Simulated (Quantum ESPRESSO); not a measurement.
# The valence band of H3CF as photoemission sees it, part 3 of 8

Wanted: projected DOS of H3CF, weighted into photoemission and X-ray emission spectra, at several levels of theory.

Quantum ESPRESSO 7.5; DFT, PBE, plane waves, ultrasoft GBRV pseudopotentials, scalar-relativistic (the session's first sound run).

So far. Step 2 (The base run: self-consistent run): At this level the gap is 7.18 eV on the k-mesh of the self-consistent run, which can miss the band edges.

**4. Projected DOS and spectra**

projwfc.x splits the states by atom and shell, which the spectra need, since each shell has its own cross section.

Contents of projwfc.in:

```
&projwfc
  prefix = 'pes'
  outdir = './tmp'
  filpdos = 'pes'
  ngauss = 0
  degauss = 0.00735
  DeltaE = 0.05
  Emin = -26.96
  Emax = 15.04
/
```

Started as:

```sh
OMP_NUM_THREADS=1 mpirun -n 4 projwfc.x -nk 4 -in projwfc.in > projwfc.out
```

The log of the run:

```text
[banner, memory and clock lines left out]
Program PROJWFC v.7.5 starts

          URL

     ./tmp/pes.save/

     IMPORTANT: XC functional enforced from input :
     Exchange-correlation= PBE
                           (   1   4   3   4   0   0   0)
     Any further DFT definition will be discarded
     Please, verify this is what you really want

     G-vector sticks info

     Gaussian broadening (read from input): ngauss,degauss=   0    0.007350

     Calling projwave ....

  Problem Sizes
  natomwfc =           44
  nbnd     =           68
  nkstot   =          128
  npwx     =         5436
  nkb      =           88

     Atomic states used for projection
     (read from pseudopotential files):

     state #   1: atom   1 (F  ), wfc  1 (l=0 m= 1)
     state #   2: atom   1 (F  ), wfc  2 (l=1 m= 1)
     state #   3: atom   1 (F  ), wfc  2 (l=1 m= 2)
     state #   4: atom   1 (F  ), wfc  2 (l=1 m= 3)
     state #   5: atom   2 (F  ), wfc  1 (l=0 m= 1)
     state #   6: atom   2 (F  ), wfc  2 (l=1 m= 1)
     state #   7: atom   2 (F  ), wfc  2 (l=1 m= 2)
     state #   8: atom   2 (F  ), wfc  2 (l=1 m= 3)
     state #   9: atom   3 (F  ), wfc  1 (l=0 m= 1)
     state #  10: atom   3 (F  ), wfc  2 (l=1 m= 1)
     state #  11: atom   3 (F  ), wfc  2 (l=1 m= 2)
     state #  12: atom   3 (F  ), wfc  2 (l=1 m= 3)
     state #  13: atom   4 (F  ), wfc  1 (l=0 m= 1)
     state #  14: atom   4 (F  ), wfc  2 (l=1 m= 1)
     state #  15: atom   4 (F  ), wfc  2 (l=1 m= 2)
     state #  16: atom   4 (F  ), wfc  2 (l=1 m= 3)
     state #  17: atom   5 (C  ), wfc  1 (l=0 m= 1)
     state #  18: atom   5 (C  ), wfc  2 (l=1 m= 1)
     state #  19: atom   5 (C  ), wfc  2 (l=1 m= 2)
     state #  20: atom   5 (C  ), wfc  2 (l=1 m= 3)
     state #  21: atom   6 (C  ), wfc  1 (l=0 m= 1)
     state #  22: atom   6 (C  ), wfc  2 (l=1 m= 1)
     state #  23: atom   6 (C  ), wfc  2 (l=1 m= 2)
     state #  24: atom   6 (C  ), wfc  2 (l=1 m= 3)
     state #  25: atom   7 (C  ), wfc  1 (l=0 m= 1)
     state #  26: atom   7 (C  ), wfc  2 (l=1 m= 1)
     state #  27: atom   7 (C  ), wfc  2 (l=1 m= 2)
     state #  28: atom   7 (C  ), wfc  2 (l=1 m= 3)
     state #  29: atom   8 (C  ), wfc  1 (l=0 m= 1)
     state #  30: atom   8 (C  ), wfc  2 (l=1 m= 1)
     state #  31: atom   8 (C  ), wfc  2 (l=1 m= 2)
     state #  32: atom   8 (C  ), wfc  2 (l=1 m= 3)
     state #  33: atom   9 (H  ), wfc  1 (l=0 m= 1)
     state #  34: atom  10 (H  ), wfc  1 (l=0 m= 1)
     state #  35: atom  11 (H  ), wfc  1 (l=0 m= 1)
     state #  36: atom  12 (H  ), wfc  1 (l=0 m= 1)
     state #  37: atom  13 (H  ), wfc  1 (l=0 m= 1)
     state #  38: atom  14 (H  ), wfc  1 (l=0 m= 1)
     state #  39: atom  15 (H  ), wfc  1 (l=0 m= 1)
     state #  40: atom  16 (H  ), wfc  1 (l=0 m= 1)
     state #  41: atom  17 (H  ), wfc  1 (l=0 m= 1)
     state #  42: atom  18 (H  ), wfc  1 (l=0 m= 1)
     state #  43: atom  19 (H  ), wfc  1 (l=0 m= 1)
     state #  44: atom  20 (H  ), wfc  1 (l=0 m= 1)

 k =   0.0000000000  0.0000000000  0.0000000000
==== e(   1) =   -24.98320 eV ====
     psi = 0.198*[#   1]+0.198*[#   5]+0.198*[#   9]+0.198*[#  13]+0.017*[#  17]
          +0.017*[#  21]+0.017*[#  25]+0.017*[#  29]+0.014*[#  20]+0.014*[#  24]
          +0.014*[#  28]+0.014*[#  32]+0.004*[#  19]+0.004*[#  23]+0.004*[#  27]
          +0.004*[#  31]+0.004*[#  33]+0.004*[#  34]+0.004*[#  35]+0.004*[#  36]
          +0.004*[#  41]+0.004*[#  42]+0.004*[#  43]+0.004*[#  44]+0.003*[#   4]
          +0.003*[#   8]+0.003*[#  12]+0.003*[#  16]+0.003*[#  37]+0.003*[#  38]
          +0.003*[#  39]+0.003*[#  40]+0.001*[#   3]+0.001*[#   7]+0.001*[#  11]
          +0.001*[#  15]
    |psi|^2 = 0.997
==== e(   2) =   -24.95819 eV ====
     psi = 0.199*[#   1]+0.199*[#   5]+0.199*[#   9]+0.199*[#  13]+0.019*[#  20]
          +0.019*[#  24]+0.019*[#  28]+0.019*[#  32]+0.017*[#  17]+0.017*[#  21]
          +0.017*[#  25]+0.017*[#  29]+0.005*[#  19]+0.005*[#  23]+0.005*[#  27]
          +0.005*[#  31]+0.004*[#   4]+0.004*[#   8]+0.004*[#  12]+0.004*[#  16]
          +0.002*[#  41]+0.002*[#  42]+0.002*[#  43]+0.002*[#  44]+0.002*[#  37]
          +0.002*[#  38]+0.002*[#  39]+0.002*[#  40]+0.001*[#   3]+0.001*[#   7]
          +0.001*[#  11]+0.001*[#  15]
    |psi|^2 = 0.997
==== e(   3) =   -24.93039 eV ====
     psi = 0.203*[#   1]+0.203*[#   5]+0.203*[#   9]+0.203*[#  13]+0.017*[#  17]
          +0.017*[#  21]+0.017*[#  25]+0.017*[#  29]+0.014*[#  20]+0.014*[#  24]
          +0.014*[#  28]+0.014*[#  32]+0.004*[#  19]+0.004*[#  23]+0.004*[#  27]
          +0.004*[#  31]+0.003*[#   4]+0.003*[#   8]+0.003*[#  12]+0.003*[#  16]
          +0.003*[#  33]+0.003*[#  34]+0.003*[#  35]+0.003*[#  36]+0.001*[#  37]
          +0.001*[#  38]+0.001*[#  39]+0.001*[#  40]+0.001*[#  41]+0.001*[#  42]
[...]
+0.001*[#  15]
    |psi|^2 = 0.998
==== e(   4) =   -24.91605 eV ====
     psi = 0.202*[#   1]+0.202*[#   5]+0.202*[#   9]+0.202*[#  13]+0.018*[#  20]
[...]
+0.001*[#   3]+0.001*[#   7]+0.001*[#  11]+0.001*[#  15]
    |psi|^2 = 0.998
==== e(   5) =   -12.62812 eV ====
     psi = 0.105*[#  17]+0.105*[#  21]+0.105*[#  25]+0.105*[#  29]+0.030*[#  33]
[...]
+0.006*[#  11]+0.006*[#  15]
    |psi|^2 = 0.983
==== e(   6) =   -12.38931 eV ====
     psi = 0.107*[#  17]+0.107*[#  21]+0.107*[#  25]+0.107*[#  29]+0.029*[#   4]
[...]
+0.006*[#  28]+0.006*[#  32]
    |psi|^2 = 0.984
==== e(   7) =   -12.28045 eV ====
     psi = 0.112*[#  17]+0.112*[#  21]+0.112*[#  25]+0.112*[#  29]+0.026*[#   1]
[...]
|psi|^2 = 0.973
==== e(   8) =   -12.16374 eV ====
     psi = 0.108*[#  17]+0.108*[#  21]+0.108*[#  25]+0.108*[#  29]+0.027*[#  41]
[...]
+0.001*[#  14]
    |psi|^2 = 0.984
==== e(   9) =    -7.61550 eV ====
     psi = 0.118*[#   4]+0.118*[#   8]+0.118*[#  12]+0.118*[#  16]+0.038*[#  20]
[...]
|psi|^2 = 0.991
==== e(  10) =    -7.52854 eV ====
     psi = 0.098*[#  18]+0.098*[#  22]+0.098*[#  26]+0.098*[#  30]+0.080*[#   2]
[...]
+0.001*[#  11]+0.001*[#  15]
    |psi|^2 = 0.974
==== e(  11) =    -7.26235 eV ====
     psi = 0.104*[#   4]+0.104*[#   8]+0.104*[#  12]+0.104*[#  16]+0.031*[#   3]
[...]
|psi|^2 = 0.990
==== e(  12) =    -7.02430 eV ====
     psi = 0.089*[#   2]+0.089*[#   6]+0.089*[#  10]+0.089*[#  14]+0.073*[#  18]
[...]
|psi|^2 = 0.990
==== e(  13) =    -6.84872 eV ====
     psi = 0.100*[#   4]+0.100*[#   8]+0.100*[#  12]+0.100*[#  16]+0.045*[#   3]
[...]
|psi|^2 = 0.986
==== e(  14) =    -6.72648 eV ====
[...]
+0.009*[#  36]
[...]
+0.003*[#  28]+0.003*[#  32]
[...]
+0.001*[#  10]+0.001*[#  14]
[...]
+0.006*[#  30]
[...]
+0.002*[#  10]+0.002*[#  14]
[...]
+0.004*[#  28]+0.004*[#  32]
[...]
+0.002*[#  20]+0.002*[#  24]+0.002*[#  28]+0.002*[#  32]
[...]
+0.002*[#  26]+0.002*[#  30]
[...]
+0.002*[#  36]
[...]
+0.001*[#  38]+0.001*[#  39]+0.001*[#  40]
[...]
+0.001*[#  44]
[...]
+0.001*[#  36]
[...]
+0.001*[#  13]
[...]
+0.004*[#  40]
[...]
+0.001*[#  44]
[...]
+0.001*[#  39]+0.001*[#  40]
[...]
+0.002*[#  11]+0.002*[#  13]+0.002*[#  15]
[...]
+0.001*[#  22]+0.001*[#  26]+0.001*[#  30]
[...]
+0.001*[#  14]
[...]
+0.001*[#  13]
[...]
+0.001*[#   2]+0.001*[#   6]+0.001*[#  10]+0.001*[#  14]
[...]
+0.002*[#  37]+0.002*[#  38]+0.002*[#  39]+0.002*[#  40]
[...]
+0.002*[#  28]+0.002*[#  32]
[...]
+0.008*[#  31]
[...]
+0.001*[#  24]+0.001*[#  28]+0.001*[#  32]
[...]
+0.001*[#  16]
[...]
+0.001*[#   6]+0.001*[#  10]+0.001*[#  14]
[...]
+0.001*[#  18]+0.001*[#  22]+0.001*[#  26]+0.001*[#  30]
[...]
+0.001*[#  37]+0.001*[#  38]+0.001*[#  39]+0.001*[#  40]
[...]
+0.001*[#   6]+0.001*[#  10]+0.001*[#  14]
[...]
+0.003*[#  34]+0.003*[#  35]+0.003*[#  36]
[...]
psi = 0.007*[#  17]+0.007*[#  21]+0.007*[#  25]+0.007*[#  29]
[...]
+0.003*[#  26]+0.003*[#  30]
[...]
k =   0.0000000000  0.0000000000  0.1047516859
[...]
+0.001*[#   3]+0.001*[#   7]+0.001*[#  11]+0.001*[#  15]
[...]
+0.002*[#  17]+0.002*[#  21]+0.002*[#  25]+0.002*[#  29]
[...]
+0.002*[#  18]+0.002*[#  22]+0.002*[#  26]+0.002*[#  30]
[...]
+0.001*[#  19]+0.001*[#  23]+0.001*[#  27]+0.001*[#  31]
[...]
+0.002*[#  38]+0.002*[#  39]+0.002*[#  40]
[...]
+0.002*[#  34]+0.002*[#  35]+0.002*[#  36]
[...]
+0.001*[#  37]+0.001*[#  38]+0.001*[#  39]+0.001*[#  40]
[...]
+0.003*[#   8]+0.003*[#  12]+0.003*[#  16]
[...]
+0.001*[#  24]+0.001*[#  28]+0.001*[#  32]
[...]
+0.001*[#   3]+0.001*[#   7]+0.001*[#  11]+0.001*[#  15]
[...]
+0.001*[#   7]+0.001*[#  11]+0.001*[#  15]
[...]
+0.001*[#  34]+0.001*[#  35]+0.001*[#  36]
[...]
+0.001*[#  22]+0.001*[#  26]+0.001*[#  30]
[...]
+0.001*[#   7]+0.001*[#  11]+0.001*[#  15]
[...]
+0.003*[#  20]+0.003*[#  24]+0.003*[#  28]+0.003*[#  32]
[...]
+0.001*[#   4]+0.001*[#   8]+0.001*[#  12]+0.001*[#  16]
[...]
+0.003*[#  17]+0.003*[#  21]+0.003*[#  25]+0.003*[#  29]
[...]
+0.001*[#  24]+0.001*[#  28]+0.001*[#  32]
[...]
k =   0.0000000000  0.0000000000  0.2095033717
[...]
+0.006*[#  28]+0.006*[#  32]
[...]
+0.006*[#  28]+0.006*[#  32]
[...]
+0.002*[#  34]+0.002*[#  35]+0.002*[#  36]
[...]
+0.012*[#  18]+0.012*[#  22]+0.012*[#  26]+0.012
[... cut ...]
[...]
+0.002*[#  26]+0.002*[#  30]
[...]
+0.002*[#  26]+0.002*[#  30]
[...]
+0.001*[#  15]+0.001*[#   1]
[...]
+0.001*[#  15]+0.001*[#   1]
[...]
+0.001*[#  28]+0.001*[#  32]
[...]
+0.001*[#  28]+0.001*[#  32]
[...]
+0.001*[#  14]
[...]
+0.002*[#  23]+0.002*[#  27]+0.002*[#  31]
[...]
+0.002*[#  23]+0.002*[#  27]+0.002*[#  31]
[...]
+0.001*[#  15]
[...]
+0.001*[#  15]
[...]
+0.002*[#  22]+0.002*[#  26]+0.002*[#  30]
[...]
+0.002*[#  22]+0.002*[#  26]+0.002*[#  30]
[...]
+0.001*[#  18]+0.001*[#  22]+0.001*[#  26]+0.001*[#  30]
[...]
+0.001*[#  18]+0.001*[#  22]+0.001*[#  26]+0.001*[#  30]
[...]
+0.001*[#  20]+0.001*[#  24]+0.001*[#  28]+0.001*[#  32]
[...]
+0.001*[#  20]+0.001*[#  24]+0.001*[#  28]+0.001*[#  32]
[...]
+0.001*[#  24]+0.001*[#  28]+0.001*[#  32]
[...]
+0.001*[#  24]+0.001*[#  28]+0.001*[#  32]
[...]
+0.001*[#  41]+0.001*[#  42]+0.001*[#  43]+0.001*[#  44]
[...]
+0.001*[#  41]+0.001*[#  42]+0.001*[#  43]+0.001*[#  44]
[...]
+0.001*[#  20]+0.001*[#  24]+0.001*[#  28]+0.001*[#  32]
[...]
+0.001*[#  20]+0.001*[#  24]+0.001*[#  28]+0.001*[#  32]
    |psi|^2 = 0.073

 k =  -0.5000000000 -0.2639057356  0.0000863304
==== e(   1) =   -24.94222 eV ====
     psi = 0.201*[#   1]+0.201*[#   5]+0.201*[#   9]+0.201*[#  13]+0.017*[#  17]
[...]
+0.001*[#  44]
    |psi|^2 = 0.997
==== e(   2) =   -24.94222 eV ====
     psi = 0.201*[#   1]+0.201*[#   5]+0.201*[#   9]+0.201*[#  13]+0.017*[#  17]
[...]
+0.001*[#  44]
    |psi|^2 = 0.997
==== e(   3) =   -24.92814 eV ====
     psi = 0.203*[#   1]+0.203*[#   5]+0.203*[#   9]+0.203*[#  13]+0.017*[#  17]
[...]
+0.001*[#  15]
    |psi|^2 = 0.997
==== e(   4) =   -24.92814 eV ====
     psi = 0.203*[#   1]+0.203*[#   5]+0.203*[#   9]+0.203*[#  13]+0.017*[#  17]
[...]
+0.001*[#  15]
    |psi|^2 = 0.997
==== e(   5) =   -12.34995 eV ====
     psi = 0.107*[#  17]+0.107*[#  21]+0.107*[#  25]+0.107*[#  29]+0.027*[#  41]
[...]
|psi|^2 = 0.984
==== e(   6) =   -12.34995 eV ====
     psi = 0.107*[#  17]+0.107*[#  21]+0.107*[#  25]+0.107*[#  29]+0.027*[#  41]
[...]
|psi|^2 = 0.984
==== e(   7) =   -12.27779 eV ====
     psi = 0.107*[#  17]+0.107*[#  21]+0.107*[#  25]+0.107*[#  29]+0.028*[#  37]
[...]
+0.026*[#  36]+0.024*[#  41]+0.024*[#  42]+0.024*[#  43]+0.024*[#  44]
          +0.019*[#   1]+0.019*[#   5]+0.019*[#   9]+0.019*[#  13]+0.009*[#   3]
          +0.009*[#   7]+0.009*[#  11]+0.009*[#  15]+0.004*[#  20]+0.004*[#  24]
          +0.004*[#  28]+0.004*[#  32]+0.001*[#  19]+0.001*[#  23]+0.001*[#  27]
          +0.001*[#  31]
    |psi|^2 = 0.986
==== e(   8) =   -12.27779 eV ====
     psi = 0.107*[#  17]+0.107*[#  21]+0.107*[#  25]+0.107*[#  29]+0.028*[#  37]
          +0.028*[#  38]+0.028*[#  39]+0.028*[#  40]+0.027*[#   4]+0.027*[#   8]
          +0.027*[#  12]+0.027*[#  16]+0.026*[#  33]+0.026*[#  34]+0.026*[#  35]
          +0.026*[#  36]+0.024*[#  41]+0.024*[#  42]+0.024*[#  43]+0.024*[#  44]
          +0.019*[#   1]+0.019*[#   5]+0.019*[#   9]+0.019*[#  13]+0.009*[#   3]
          +0.009*[#   7]+0.009*[#  11]+0.009*[#
```

Elapsed: 4.1 s, on 4 MPI ranks of Intel Xeon Platinum 8488C (Sapphire Rapids), shared host.

Numbers from this step:

```
zero of energy                                 : valence-band maximum
gap from the DOS mesh                          : 7.19 eV
share of occupied states in no projected shell : 0.0122 of the occupied states in the window
```

The DOS has structure finer than the step of the table below, so its rows give means over 2 eV, whole bins alone (the curve runs from -22.5 to 17.8 eV). Peaks (eV: height): total -22.2: 40.5, -9.6: 25.6, -3.7: 24.8, -0.3: 28.1; F 2p -9.6: 3.59, -3.7: 10.3, -0.3: 17.0; C 2p -22.2: 3.48, -3.7: 10, -0.3: 5.44, 8.0: 2.28; H 1s -9.6: 7.88, -3.7: 3.98, -0.3: 5.25, 10.7: 2.93; C 2s -22.2: 2.70, -9.6: 11.0.

DOS against E, zero at the valence-band maximum; means over each step; values in states/eV/cell:

| E (eV) | total | F 2p | C 2p | H 1s | C 2s | F 2s |
| --- | --- | --- | --- | --- | --- | --- |
| -12 | 0 | 0 | 0 | 0 | 0 | 0 |
| -10 | 4.00 | 0.560 | 0.103 | 1.23 | 1.72 | 0.317 |
| -8 | 0 | 0 | 0 | 0 | 0 | 0 |
| -6 | 0.00360 | 0.00201 | 9.2e-4 | 5.4e-4 | 1.4e-5 | 7.4e-5 |
| -4 | 12.0 | 5.45 | 4.30 | 1.87 | 0.0818 | 0.138 |
| -2 | 0.0826 | 0.0518 | 0.0123 | 0.0179 | 6.2e-5 | 3.3e-5 |
| 0 | 7.91 | 4.78 | 1.48 | 1.53 | 0.00697 | 0.00521 |
| 2 | 0 | 0 | 0 | 0 | 0 | 0 |
| 4 | 0 | 0 | 0 | 0 | 0 | 0 |
| 6 | 4.1e-4 | 2.0e-5 | 1.7e-4 | 1.0e-4 | 4.0e-5 | 0 |
| 8 | 3.11 | 0.241 | 1.28 | 0.611 | 0.273 | 0.151 |
| 10 | 5.42 | 0.341 | 1.30 | 1.49 | 0.457 | 0.0813 |
| 12 | 5.76 | 0.199 | 1.02 | 1.62 | 0.226 | 0.0321 |
| 14 | 5.16 | 0.0989 | 0.705 | 1.25 | 0.198 | 0.0159 |
| 16 | 4.88 | 0.0580 | 0.294 | 0.608 | 0.214 | 0.00910 |

Simulated valence spectra by photon energy, shown to 13 eV, since a deeper line would dwarf them at some energies; the 100 % can be that line's tail at the edge; this run's widths, added to any smearing of the DOS itself: Gaussian 0.6 eV, Lorentzian 0.1 eV plus 0.08 an eV of depth. Intensity against binding energy, zero at the valence-band maximum; values in % of the maximum within 13 eV:

| binding energy (eV) | 21.2 eV | 100 eV | 250 eV | 1486.7 eV | 5414.7 eV |
| --- | --- | --- | --- | --- | --- |
| -1 | 1.76 | 1.70 | 1.77 | 2.29 | 1.39 |
| 0 | 63.0 | 63.2 | 63.2 | 63.3 | 23.7 |
| 1 | 28.6 | 28.6 | 28.7 | 29.3 | 11.5 |
| 2 | 4.08 | 3.45 | 3.54 | 4.61 | 2.83 |
| 3 | 23.1 | 17.3 | 17.1 | 19.5 | 10.00 |
| 4 | 90.4 | 72.2 | 72.6 | 88.0 | 49.5 |
| 5 | 24.6 | 21.2 | 21.8 | 28.8 | 18.0 |
| 6 | 3.63 | 3.16 | 3.48 | 6.10 | 4.88 |
| 7 | 1.92 | 1.80 | 2.29 | 5.81 | 5.57 |
| 8 | 2.36 | 2.45 | 3.61 | 11.5 | 11.8 |
| 9 | 9.73 | 10.6 | 16.6 | 56.9 | 58.9 |
| 10 | 11.0 | 11.9 | 18.7 | 64.4 | 66.6 |
| 11 | 2.08 | 2.31 | 3.65 | 12.8 | 13.5 |
| 12 | - | 0.977 | 1.61 | 6.04 | 6.56 |

Maxima picked by a test of local sharpness, so broad peaks and shoulders can be missing; peaks within 0.45 eV of a curve's cut are left out. Valence peaks, by row:

| photon energy (eV) | binding energy (eV) | height (% of the maximum within 13 eV) | main shell | its share (%) |
| --- | --- | --- | --- | --- |
| 21.2 | 9.533 | 16.43 | H 1s | 48.08 |
| 21.2 | 3.883 | 92.57 | C 2p | 45.56 |
| 21.2 | 0.3331 | 100 | F 2p | 57.98 |
| 100 | 22.03 | 14 | F 2s | 88.86 |
| 100 | 9.533 | 17.85 | C 2s | 45.71 |
| 100 | 3.933 | 72.77 | F 2p | 83.77 |
| 100 | 0.3331 | 100 | F 2p | 92.88 |
| 250 | 22.03 | 38.47 | F 2s | 95.01 |
| 250 | 9.533 | 28.12 | C 2s | 49.77 |
| 250 | 3.933 | 72.97 | F 2p | 85.5 |
| 250 | 0.3331 | 100 | F 2p | 95.05 |
| 1487 | 22.03 | 221.2 | F 2s | 97.88 |
| 1487 | 9.533 | 96.68 | C 2s | 49.9 |
| 1487 | 4.033 | 88.35 | F 2p | 69.64 |
| 1487 | 0.3331 | 100 | F 2p | 94.52 |
| 5415 | 22.03 | 272.8 | F 2s | 98.5 |
| 5415 | 9.533 | 100 | F 2s | 51.44 |
| 5415 | 4.133 | 50.69 | F 2s | 50.18 |
| 5415 | 0.3331 | 37.27 | F 2p | 89.62 |

The intensity has structure finer than the step of the table below, so its rows give means over 1 eV, whole bins alone (the curve runs from -22.5 to 1.44 eV). Peaks (eV: height): F K -3.9: 59.1, -0.4: 98.9; F K, E along x -3.8: 65.4, -0.3: 130; F K, E along y -9.6: 14.3, -4.2: 72.7, -0.4: 45.3; F K, E along z -3.8: 50.9, -0.4: 123; C K -3.8: 99.7, -0.3: 67.0.

Shapes are the site's partial DOS without matrix elements, which overweights lines from ligand s bands. Intensity against emission energy less the core level's binding energy, zero at the valence-band maximum; means over each step; 7 of 8 lines; values in % of the unpolarised maximum:

| emission energy less the core level's binding energy (eV) | F K | F K, E along x | F K, E along y | F K, E along z | C K | C K, E along x | C K, E along y |
| --- | --- | --- | --- | --- | --- | --- | --- |
| -21 | 0.255 | 0.190 | 0.519 | 0.0569 | 1.75 | 1.25 | 3.79 |
| -20 | 0.141 | 0.111 | 0.263 | 0.0503 | 0.712 | 0.516 | 1.51 |
| -19 | 0.109 | 0.0902 | 0.186 | 0.0521 | 0.382 | 0.285 | 0.777 |
| -18 | 0.104 | 0.0882 | 0.166 | 0.0574 | 0.254 | 0.196 | 0.485 |
| -17 | 0.111 | 0.0951 | 0.172 | 0.0651 | 0.197 | 0.158 | 0.348 |
| -16 | 0.127 | 0.109 | 0.196 | 0.0754 | 0.172 | 0.143 | 0.279 |
| -15 | 0.154 | 0.131 | 0.241 | 0.0890 | 0.166 | 0.143 | 0.249 |
| -14 | 0.197 | 0.165 | 0.319 | 0.107 | 0.176 | 0.155 | 0.248 |
| -13 | 0.276 | 0.225 | 0.469 | 0.134 | 0.205 | 0.180 | 0.281 |
| -12 | 0.447 | 0.348 | 0.816 | 0.176 | 0.271 | 0.231 | 0.386 |
| -11 | 1.02 | 0.741 | 2.05 | 0.267 | 0.473 | 0.362 | 0.790 |
| -10 | 4.21 | 2.89 | 9.12 | 0.626 | 1.68 | 1.05 | 3.51 |
| -9 | 3.95 | 2.78 | 8.38 | 0.695 | 1.64 | 1.11 | 3.19 |
| -8 | 1.37 | 1.09 | 2.39 | 0.610 | 0.861 | 0.781 | 1.05 |
| -7 | 1.45 | 1.27 | 2.10 | 0.971 | 1.25 | 1.23 | 1.18 |
| -6 | 3.17 | 2.76 | 4.51 | 2.24 | 3.03 | 2.99 | 2.76 |
| -5 | 19.8 | 16.0 | 30.6 | 12.9 | 22.7 | 21.4 | 22.8 |
| -4 | 54.2 | 55.1 | 63.1 | 44.5 | 83.4 | 89.9 | 62.3 |
| -3 | 17.6 | 19.5 | 14.8 | 18.6 | 27.3 | 31.1 | 13.6 |
| -2 | 4.29 | 4.24 | 3.29 | 5.33 | 3.44 | 3.71 | 2.10 |
| -1 | 31.3 | 26.9 | 12.2 | 54.8 | 16.9 | 14.0 | 6.68 |
| 0 | 53.9 | 68.0 | 23.8 | 70.0 | 33.6 | 46.4 | 14.5 |

Window up to 17.8 eV. Shell moments, by row:

| element | shell | occupied states an atom | centre of occupied part (eV) | rms width of occupied part (eV) | centre up to the window's top (eV) | rms width up to the window's top (eV) |
| --- | --- | --- | --- | --- | --- | --- |
| F | 2s | 1.84 | -20.35 | 4.818 | -18.12 | 9.166 |
| F | 2p | 5.456 | -2.828 | 2.882 | -1.705 | 4.73 |
| C | 2s | 1.037 | -10.91 | 4.467 | -1.604 | 11.84 |
| C | 2p | 3.121 | -4.198 | 4.676 | 2.463 | 8.569 |
| H | 1s | 0.7891 | -4.585 | 4.223 | 4.772 | 9.036 |

(Continued in part 4 of 8.)

[Logs are printed without paths, hosts, clocks, repeated set-up lines and the standing remarks that a program may print on its own settings, such as how far it seeks lower states.]

[Hosts, paths, dates, database ids (printed as entryN), source tags and the programs' standing remarks are cut or masked in the printed files.]

[Maps of the electrostatic potential energy from the unnamed code leave out the sawtooth potential of an applied field or a dipole correction, so their vacuum need not be flat; work functions include it.]

[Peak lists hold at most the 14 tallest peaks of each spectrum; further lines can be left out.]
